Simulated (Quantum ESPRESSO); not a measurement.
# BP (F-43m): modes at Γ and the response to a field, part 2 of 2

Aim: the zone-centre modes of BP (F-43m).

Quantum ESPRESSO 7.5; DFT LDA, scalar-relativistic, plane waves, PseudoDojo norm-conserving pseudopotentials.

So far. Step 2 (A first look): A gap of 1.3 eV opens on this mesh, so the crystal is taken as an insulator; the start stands at -5.4 GPa. Step 4 (Ground state): The cell stands at -0.01 GPa, close enough for phonons. The relaxed cell has a = 4.487 Å (conventional setting).

### Step 5. Linear response at Γ

At q = 0 one unit cell holds all displacements; symmetry groups them into irreducible representations that are solved one by one. The response to a field gives ε∞ and the Born charges, which polar modes need.

ph.in reads:

```
phonons
&INPUTPH
  prefix = 'x'
  outdir = './tmp'
  fildyn = 'g.dyn'
  tr2_ph = 1.0d-18
  epsil  = .true.
/
0.000000000000 0.000000000000 0.000000000000
```

Launch:

```sh
> OMP_NUM_THREADS=1 mpirun -n 4 ph.x -nk 4 -in ph.in > ph.out
```

The log of the run:

```text
[banners, grids, parts of the stress and lines that vanish by symmetry left out]
[banner, memory and clock lines left out]
Program PHONON v.7.5

     ./tmp/x.save/

     IMPORTANT: XC functional enforced from input :
     Exchange-correlation= PW
                           (   1   4   0   0   0   0   0)
     Any further DFT definition will be discarded
     Please, verify this is what you really want

     G-vector sticks info

     Reading collected, re-writing distributed wavefunctions in ./tmp/

     Number and degeneracy of irreps per q-point
       N         xq(1)         xq(2)         xq(3)   N irreps
       1   0.000000000   0.000000000   0.000000000       2
        3   3

     Calculation of q =    0.0000000   0.0000000   0.0000000

     phonons

     bravais-lattice index     =            0
     lattice parameter (alat)  =       5.9958  a.u.
     unit-cell volume          =     152.4179 (a.u.)^3
     number of atoms/cell      =            2
     number of atomic types    =            2
     kinetic-energy cut-off    =      84.0000  Ry
     charge density cut-off    =     336.0000  Ry
     convergence threshold     =      1.0E-18
     beta                      =       0.7000
     number of iterations used =            4
     Exchange-correlation= PW
                           (   1   4   0   0   0   0   0)

     celldm(1)=    5.99584  celldm(2)=    0.00000  celldm(3)=    0.00000
     celldm(4)=    0.00000  celldm(5)=    0.00000  celldm(6)=    0.00000

     crystal axes: (cart. coord. in units of alat)
               a(1) = ( -0.7071  0.0000  0.7071 )
               a(2) = (  0.0000  0.7071  0.7071 )
               a(3) = ( -0.7071  0.7071  0.0000 )

     reciprocal axes: (cart. coord. in units 2 pi/alat)
               b(1) = ( -0.7071 -0.7071  0.7071 )
               b(2) = (  0.7071  0.7071  0.7071 )
               b(3) = ( -0.7071  0.7071 -0.7071 )

     Atoms inside the unit cell:

     Cartesian axes

     site n.  atom      mass           positions (alat units)
        1  B      10.8100   tau(    1) = (    0.00000    0.00000    0.00000  )
        2  P      30.9738   tau(    2) = (   -0.35355    0.35355    0.35355  )

     Computing dynamical matrix for
                    q = (   0.0000000   0.0000000   0.0000000 )

     25 Sym.Ops. (with q -> -q+G )

     G cutoff =  305.9710  (  15905 G-vectors)     FFT grid: ( 36, 36, 36)
     number of k points=    72
                       cart. coord. in units 2pi/alat
        k(    1) = (   0.0000000   0.0000000   0.0000000), wk =   0.0011574
        k(    2) = (  -0.0589256   0.0589256  -0.0589256), wk =   0.0092593
        k(    3) = (  -0.1178511   0.1178511  -0.1178511), wk =   0.0092593
        [... further k-points left out ...]

     PseudoPot. # 1 for B  read from file:
     ./pseudo/B.upf
     Pseudo is Norm-conserving + core correction, Zval =  3.0
     Using radial grid of 1498 points,  4 beta functions with:
                l(1) =   0
                l(2) =   0
                l(3) =   1
                l(4) =   1

     PseudoPot. # 2 for P  read from file:
     ./pseudo/P.upf
     Pseudo is Norm-conserving + core correction, Zval =  5.0
     Using radial grid of 1298 points,  6 beta functions with:
                l(1) =   0
                l(2) =   0
                l(3) =   1
                l(4) =   1
                l(5) =   2
                l(6) =   2

     Mode symmetry, T_d (-43m)  point group:

     Electric field:
     Dielectric constant
     Born effective charges as d Force / d E

     Atomic displacements:
     There are    2 irreducible representations

     Representation     1      3 modes -  To be done

     Representation     2      3 modes -  To be done

     Alpha used in Ewald sum =   2.8000

     Electric Fields Calculation

      iter #   1   av.it.:   6.8
      thresh= 1.000E-02 alpha_mix =  0.700 |ddv_scf|^2 =  1.155E-07

      iter #   2   av.it.:  11.7
      thresh= 3.399E-05 alpha_mix =  0.700 |ddv_scf|^2 =  2.127E-09

      iter #   3   av.it.:  11.8
      thresh= 4.612E-06 alpha_mix =  0.700 |ddv_scf|^2 =  4.839E-11

      iter #   4   av.it.:  12.0
      thresh= 6.957E-07 alpha_mix =  0.700 |ddv_scf|^2 =  2.365E-13

      iter #   5   av.it.:  11.4
      thresh= 4.864E-08 alpha_mix =  0.700 |ddv_scf|^2 =  1.157E-14

      iter #   6   av.it.:  11.4
      thresh= 1.076E-08 alpha_mix =  0.700 |ddv_scf|^2 =  4.655E-17

      iter #   7   av.it.:  11.6
      thresh= 6.823E-10 alpha_mix =  0.700 |ddv_scf|^2 =  1.034E-18

      iter #   8   av.it.:  11.7
      thresh= 1.017E-10 alpha_mix =  0.700 |ddv_scf|^2 =  2.951E-21

     End of electric fields calculation

          Dielectric constant in cartesian axis

          (       9.159297089      -0.000000000      -0.000000000 )
          (      -0.000000000       9.159297089       0.000000000 )
          (      -0.000000000       0.000000000       9.159297089 )

          Effective charges (d Force / dE) in cartesian axis without acoustic sum rule applied (asr)

           atom    1  B     Mean Z*:       -0.64515
      Ex  (       -0.64515       -0.00000       -0.00000 )
      Ey  (       -0.00000       -0.64515        0.00000 )
      Ez  (       -0.00000        0.00000       -0.64515 )
           atom    2  P     Mean Z*:        0.64151
      Ex  (        0.64151        0.00000       -0.00000 )
      Ey  (        0.00000        0.64151        0.00000 )
      Ez  (       -0.00000        0.00000        0.64151 )

          Effective charges Sum: Mean:       -0.00364
             -0.00364        0.00000       -0.00000
              0.00000       -0.00364        0.00000
             -0.00000        0.00000       -0.00364

          Effective charges (d Force / dE) in cartesian axis with asr applied:
           atom    1  B     Mean Z*:       -0.64333
      E*x (       -0.64333       -0.00000       -0.00000 )
      E*y (       -0.00000       -0.64333        0.00000 )
      E*z (       -0.00000        0.00000       -0.64333 )
           atom    2  P     Mean Z*:        0.64333
      E*x (        0.64333        0.00000        0.00000 )
      E*y (        0.00000        0.64333       -0.00000 )
      E*z (        0.00000       -0.00000        0.64333 )

     Representation #   1 modes #   1   2   3

     Self-consistent Calculation

      iter #   1   av.it.:   6.7
      thresh= 1.000E-02 alpha_mix =  0.700 |ddv_scf|^2 =  4.139E-08

      iter #   2   av.it.:  11.8
      thresh= 2.034E-05 alpha_mix =  0.700 |ddv_scf|^2 =  9.427E-10

      iter #   3   av.it.:  11.8
      thresh= 3.070E-06 alpha_mix =  0.700 |ddv_scf|^2 =  6.044E-11

      iter #   4   av.it.:  11.5
      thresh= 7.774E-07 alpha_mix =  0.700 |ddv_scf|^2 =  1.532E-13

      iter #   5   av.it.:  11.6
      thresh= 3.914E-08 alpha_mix =  0.700 |ddv_scf|^2 =  5.702E-15

      iter #   6   av.it.:  12.0
      thresh= 7.551E-09 alpha_mix =  0.700 |ddv_scf|^2 =  1.402E-17

      iter #   7   av.it.:  11.9
      thresh= 3.745E-10 alpha_mix =  0.700 |ddv_scf|^2 =  5.871E-19

     End of self-consistent calculation

     Convergence has been achieved

     Representation #   2 modes #   4   5   6

     Self-consistent Calculation

      iter #   1   av.it.:   7.0
      thresh= 1.000E-02 alpha_mix =  0.700 |ddv_scf|^2 =  4.173E-08

      iter #   2   av.it.:  12.1
      thresh= 2.043E-05 alpha_mix =  0.700 |ddv_scf|^2 =  1.651E-10

      iter #   3   av.it.:  12.1
      thresh= 1.285E-06 alpha_mix =  0.700 |ddv_scf|^2 =  1.002E-11

      iter #   4   av.it.:  12.1
      thresh= 3.165E-07 alpha_mix =  0.700 |ddv_scf|^2 =  6.767E-14

      iter #   5   av.it.:  12.1
      thresh= 2.601E-08 alpha_mix =  0.700 |ddv_scf|^2 =  1.670E-15

      iter #   6   av.it.:  12.2
      thresh= 4.087E-09 alpha_mix =  0.700 |ddv_scf|^2 =  7.048E-18

      iter #   7   av.it.:  11.9
      thresh= 2.655E-10 alpha_mix =  0.700 |ddv_scf|^2 =  2.750E-19

     End of self-consistent calculation

     Convergence has been achieved

     Number of q in the star =    1
     List of q in the star:
          1   0.000000000   0.000000000   0.000000000

          Dielectric constant in cartesian axis

          (       9.159297089      -0.000000000      -0.000000000 )
          (      -0.000000000       9.159297089       0.000000000 )
          (      -0.000000000       0.000000000       9.159297089 )

          Effective charges (d Force / dE) in cartesian axis without acoustic sum rule applied (asr)

           atom    1  B     Mean Z*:       -0.64515
      Ex  (       -0.64515       -0.00000       -0.00000 )
      Ey  (       -0.00000       -0.64515        0.00000 )
      Ez  (       -0.00000        0.00000       -0.64515 )
           atom    2  P     Mean Z*:        0.64151
      Ex  (        0.64151        0.00000       -0.00000 )
      Ey  (        0.00000        0.64151        0.00000 )
      Ez  (       -0.00000        0.00000        0.64151 )

          Effective charges Sum: Mean:       -0.00364
             -0.00364        0.00000       -0.00000
              0.00000       -0.00364        0.00000
             -0.00000        0.00000       -0.00364

          Effective charges (d Force / dE) in cartesian axis with asr applied:
           atom    1  B     Mean Z*:       -0.64333
      E*x (       -0.64333       -0.00000       -0.00000 )
      E*y (       -0.00000       -0.64333        0.00000 )
      E*z (       -0.00000        0.00000       -0.64333 )
           atom    2  P     Mean Z*:        0.64333
      E*x (        0.64333        0.00000        0.00000 )
      E*y (        0.00000        0.64333       -0.00000 )
      E*z (        0.00000       -0.00000        0.64333 )

     Diagonalizing the dynamical matrix

     q = (    0.000000000   0.000000000   0.000000000 )

 **************************************************************************
     freq (    1) =      -0.015880 [THz] =      -0.529715 [cm-1]
     freq (    2) =      -0.015880 [THz] =      -0.529715 [cm-1]
     freq (    3) =      -0.015880 [THz] =      -0.529715 [cm-1]
     freq (    4) =      24.617863 [THz] =     821.163523 [cm-1]
     freq (    5) =      24.617863 [THz] =     821.163523 [cm-1]
     freq (    6) =      24.617863 [THz] =     821.163523 [cm-1]
 **************************************************************************

     Mode symmetry, T_d (-43m)  point group:

     freq (   1-   3) =         -0.5  [cm-1]   --> T_2  G_15 P_4   I+R
     freq (   4-   6) =        821.2  [cm-1]   --> T_2  G_15 P_4   I+R
```

It took 39 s on 4 MPI ranks of AMD EPYC 7B13 (Zen 3), shared host; 2.6 min of CPU time.

Read from the output:

- miss of the charge sum rule: 0.003640 e
- largest acoustic frequency at the zone centre before the sum rule: -0.53 cm⁻¹
- highest optical zone-centre mode (no LO-TO term): 821.2 cm⁻¹
- lowest optical zone-centre mode: 821.2 cm⁻¹
- mean high-frequency dielectric constant: 9.159
- largest Born charge in size (third of the trace): 0.6452 e

Born charge (rows field, columns displacement), before the sum rule (e), principal values of the symmetric part by kind of site:

| atom | atoms with these values | low | middle | high | mean |
| --- | --- | --- | --- | --- | --- |
| B1 | 1 | -0.6452 | -0.6452 | -0.6452 | -0.6452 |
| P2 | 1 | 0.6415 | 0.6415 | 0.6415 | 0.6415 |

In full for P2:

```
0.6415 0.0000 0.0000
0.0000 0.6415 0.0000
0.0000 0.0000 0.6415
```

High-frequency dielectric tensor:

```
9.16 0.00 0.00
0.00 9.16 0.00
0.00 0.00 9.16
```

The acoustic modes at Γ come out as far as 0.5 cm⁻¹ from zero, where they should vanish, a small numerical error; the Born charges miss their sum rule by 0.0036 e, which is good.

### Step 6. Modes with the sum rule

A rigid shift of the crystal must cost nothing, but grids and finite bases break this; the acoustic sum rule is imposed before the matrix is diagonalised again. With Born charges the intensities follow, and the static dielectric tensor.

dynmat.in reads:

```
&INPUT
  fildyn = 'g.dyn'
  asr    = 'simple'
  fileig = 'dynmat.eig'
  lperm  = .true.
/
```

Launch:

```sh
> dynmat.x -in dynmat.in > dynmat.out
```

The log of the run:

```text
[banner, memory and clock lines left out]
Program DYNMAT v.7.5

     Reading Dynamical Matrix from file g.dyn
     ...Force constants read
     ...epsilon and Z* read
     A direction for q was not specified:TO-LO splitting will be absent

     Polarizability (A^3 units)
     multiply by 0.268834 for Clausius-Mossotti correction
        14.665007   -0.000000   -0.000000
        -0.000000   14.665007    0.000000
        -0.000000    0.000000   14.665007

     IR activities are in (D/A)^2/amu units

# mode   [cm-1]    [THz]      IR
    1      0.00    0.0000    0.0000
    2      0.00    0.0000    0.0000
    3      0.00    0.0000    0.0000
    4    821.16   24.6179    1.1916
    5    821.16   24.6179    1.1916
    6    821.16   24.6179    1.1916

Electronic dielectric permittivity tensor (relative, adimensional)
         9.159297   -0.000000   -0.000000
        -0.000000    9.159297    0.000000
        -0.000000    0.000000    9.159297

 ... with zone-center polar mode contributions
         9.326166    0.000000    0.000000
         0.000000    9.326166    0.000000
         0.000000    0.000000    9.326166
```

Elapsed: 0.6 s, on 1 thread.

Read from the output:

```yaml
mean_static_dielectric_constant: 9.326
```

Unit eigenvectors of the mass-weighted matrix after the sum rule; no LO-TO term. The modes at Γ (shares of kinetic energy by element, %):

| mode | frequency (cm⁻¹) | symmetry | B % | P % |
| --- | --- | --- | --- | --- |
| 1 | 0.0 | acoustic | 26 | 74 |
| 2 | 0.0 | acoustic | 26 | 74 |
| 3 | 0.0 | acoustic | 26 | 74 |
| 4 | 821.2 | T2 | 74 | 26 |
| 5 | 821.2 | T2 | 74 | 26 |
| 6 | 821.2 | T2 | 74 | 26 |

Displacements in mode 5 (821.2 cm⁻¹), the largest set to 1:
```
B1   0.00  0.00  1.00
P2   0.00  0.00 -0.35
```

Degenerate modes summed, no LO-TO term. Infrared lines, with heights relative to the strongest:

| position (cm⁻¹) | lines merged | label | IR intensity, relative |
| --- | --- | --- | --- |
| 821 | 3 | T2 | 100 |

Static dielectric tensor (ions relaxed, fixed cell):

```
9.33 0.00 0.00
0.00 9.33 0.00
0.00 0.00 9.33
```

The rule moves no optical mode by more than 0.1 cm⁻¹.

### Step 7. The LO-TO splitting (1 0 0)

A longitudinal polar mode sets up a macroscopic field that stiffens it; the term hangs on the direction from which q goes to zero.

dynmat.in reads:

```
&INPUT
  fildyn = 'g.dyn'
  asr    = 'simple'
  fileig = 'dynmat.eig'
  q(1)   = 1.0
  q(2)   = 0.0
  q(3)   = 0.0
/
```

Launch:

```sh
> dynmat.x -in dynmat.in > dynmat.out
```

The log of the run:

```text
[banner, memory and clock lines left out]
Program DYNMAT v.7.5

     Reading Dynamical Matrix from file g.dyn
     ...Force constants read
     ...epsilon and Z* read

     Polarizability (A^3 units)
     multiply by 0.268834 for Clausius-Mossotti correction
        14.665007   -0.000000   -0.000000
        -0.000000   14.665007    0.000000
        -0.000000    0.000000   14.665007

     IR activities are in (D/A)^2/amu units

# mode   [cm-1]    [THz]      IR
    1      0.00    0.0000    0.0000
    2      0.00    0.0000    0.0000
    3      0.00    0.0000    0.0000
    4    821.16   24.6179    1.1916
    5    821.16   24.6179    1.1916
    6    828.61   24.8411    1.1916
```

Run time: 0.57 s. Hardware: 1 thread.

Read from the output:

```
highest mode moved by the LO-TO term : 828.6 cm⁻¹
```

Zone-centre frequencies as printed; negative means imaginary. Modes:

| mode | frequency (cm⁻¹) |
| --- | --- |
| 1 | 0 |
| 2 | 0 |
| 3 | 0 |
| 4 | 821.2 |
| 5 | 821.2 |
| 6 | 828.6 |

The field moves one mode, from 821 to 829 cm⁻¹; the others stay.

### Step 8. Results

* space group after relaxation: F-43m
* volume per atom: 11.3 Å³
* gap on the k-mesh: 1.16 eV
* highest optical zone-centre mode (no LO-TO term): 821.2 cm⁻¹
* highest mode moved by the LO-TO term: 828.6 cm⁻¹
* mean high-frequency dielectric constant: 9.16
* largest Born charge in size (third of the trace): 0.645 e
* mean static dielectric constant: 9.33
* imaginary optical modes at the zone centre (no q mesh in this session): none

**Reading.** At the LDA level the optical modes of BP (F-43m) at the zone centre (no LO-TO term) lie at 821 cm⁻¹. Along the directions run, the highest mode that the macroscopic field moves lies at 829 cm⁻¹. Lattice motion raises the mean dielectric constant from 9.159 to 9.326. The Lyddane-Sachs-Teller relation holds: (ωLO/ωTO)² is 1.02 and ε₀/ε∞ is 1.02. These are harmonic frequencies at zero temperature: anharmonic shifts and linewidths and thermal expansion are left out.

Comparison with the measured values:

```
                                      quantity  measured  LDA PseudoDojo norm-conserving, Quantum ESPRESSO
                        lattice constant a (Å)    4.5383                                    4.487 (-1.1 %)
Raman mode, TO at Gamma (T2), ambient … (cm⁻¹)       794                                      821 (+3.4 %)
```

Measured values from arxiv:1906.04101 (2019) and arxiv:1505.05714 (2015).

Verdict: The lattice constant a is off by -1.1 %: fair agreement. The Raman mode is off by +3.4 %: fair agreement. The grades are ours: good and fair within 0.7 and 1.5 % for the lattice constant a and 3 and 7 % for the Raman mode. Zero-point motion and thermal expansion (measured at up to 300 K) are not in the computed lattice constants and Raman mode.

[Host names and launcher messages were left out of these logs when they were recorded.]

[Logs are printed without paths, hosts, clocks, repeated set-up lines and the standing remarks that a program may print on its own settings, such as how far it seeks lower states.]

[Hosts, paths, dates, database ids (printed as entryN), source tags and the programs' standing remarks are cut or masked in the printed files.]
